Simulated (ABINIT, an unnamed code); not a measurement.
## Tc: vibrational entropy S against temperature, fitted and tested on a withheld row

System: Tc, 2 Tc in the cell, space group P6_3/mmc. Cell as run: a = 2.755, b = 2.755, c = 4.399 Å, angles 90.0, 90.0, 120.0°, 2 atoms.

Method: DFT PBE, scalar-relativistic, plane waves, PseudoDojo norm-conserving pseudopotentials (ABINIT 10.8.3). Settings shared by all rows: cutoff 38 Ha, 12×12×6 k-mesh, nonlocal form Legendre, Gaussian occupations, smearing width 0.01 Ha, 3×3×2 q-mesh, DOS mesh 19×19×10. The base run prints -0.61 GPa, mostly the error of a finite basis; the relaxation, with a smoothed and higher cutoff, had brought the cell to rest. ABINIT PseudoDojo and the unnamed code, PseudoDojo differ by 0.8 cm⁻¹ in the root mean square and by 1.1 cm⁻¹ at most, 0.5 % of the highest mode compared (acoustic modes at Γ left out; ABINIT's values are those before the sum rule). These are harmonic frequencies at zero temperature: anharmonic shifts and linewidths and thermal expansion are left out. Electron-phonon sums were run after this but are left out, since no second program bore their λ out within 30 %; a λ that a log prints is not taken as a result. The cutoff lies under the value recommended for these files.

Harmonic thermodynamic functions per atom, summed over the density of states scaled to three modes an atom; melting is ignored.

Results; the value marked ? is withheld:

```csv
temperature (K),vibrational entropy S (J/mol-atom/K)
0,0.00
50,2.31
100,10.36
200,24.13
300,33.50
400,40.41
500,?
600,50.33
700,54.13
800,57.43
900,60.35
1000,62.97
```

**Question.** Choose a law, fit it, and give the withheld vibrational entropy S (temperature = 500 K).

**Law.** At high temperature the harmonic entropy is S = 3R [ln(T/θ₀) + 1] + b/T², with kθ₀ the geometric mean of ħω, so S − 3R ln T is a straight line in 1/T² (3R = 24.943 J/(mol K), T in K). Only rows from 300 K up are used. In symbols, S − 3R ln T = c0 + c1 (10⁴/T²), with vibrational entropy S in J/mol-atom/K.

**Fit.** Least squares on 7 rows: the means are 0.0371096 for 10⁴/T² and -109.183 for S − 3R ln T; the sums about the means are Sxx = 0.00829651 and Sxy = 0.0463767. So c1 = Sxy/Sxx = 5.5899 and c0 = -109.183 − c1 × 0.0371096 = -109.39.

```csv
temperature (K),10⁴/T²,S − 3R ln T,computed,fit,computed − fit
300,0.11111,-108.7717,33.50,33.503,-0.003
400,0.0625,-109.0375,40.41,40.407,0.003
600,0.027778,-109.2312,50.33,50.326,0.004
700,0.020408,-109.2762,54.13,54.130,0.000
800,0.015625,-109.3069,57.43,57.434,-0.004
900,0.012346,-109.3249,60.35,60.354,-0.004
1000,0.01,-109.3329,62.97,62.969,0.001
```

The intercept is 3R (1 − ln θ₀), so θ₀ = exp(1 − c0/3R) = 218 K, or 152 cm⁻¹.

**Prediction.** At temperature = 500 K, 10⁴/T² = 0.04, the fit gives S − 3R ln T = -109.1664, so the law predicts 45.847 J/mol-atom/K. The computed value is 45.85 J/mol-atom/K, within one unit of its last digit of the prediction. The row lies between fitted rows, so this is an interpolation.

Measured cost of this study's runs, whether or not they are used above (ABINIT, PBE, Tc, 2 atoms, k-mesh 12×12×6, cutoff 38 Ha), on shared hosts:

| run | q-mesh | hardware | wall time |
| --- | --- | --- | --- |
| single point | – | 16 MPI ranks of Arm Neoverse V2 | 8.5 s |
| phonons by linear response | 3×3×2 | 16 MPI ranks of Arm Neoverse V2 | 16 min |
| phonon density of states | 3×3×2 | 1 thread of Arm Neoverse V2 | 0.62 s |

Each time is that of one step. Some steps read the files of earlier runs, which need not all be listed here.

[Host names and launcher messages were left out of these logs when they were recorded.]

[Logs are printed without paths, hosts, clocks, repeated set-up lines and the standing remarks that a program may print on its own settings, such as how far it seeks lower states.]

[Hosts, paths, dates, database ids (printed as entryN), source tags and the programs' standing remarks are cut or masked in the printed files.]
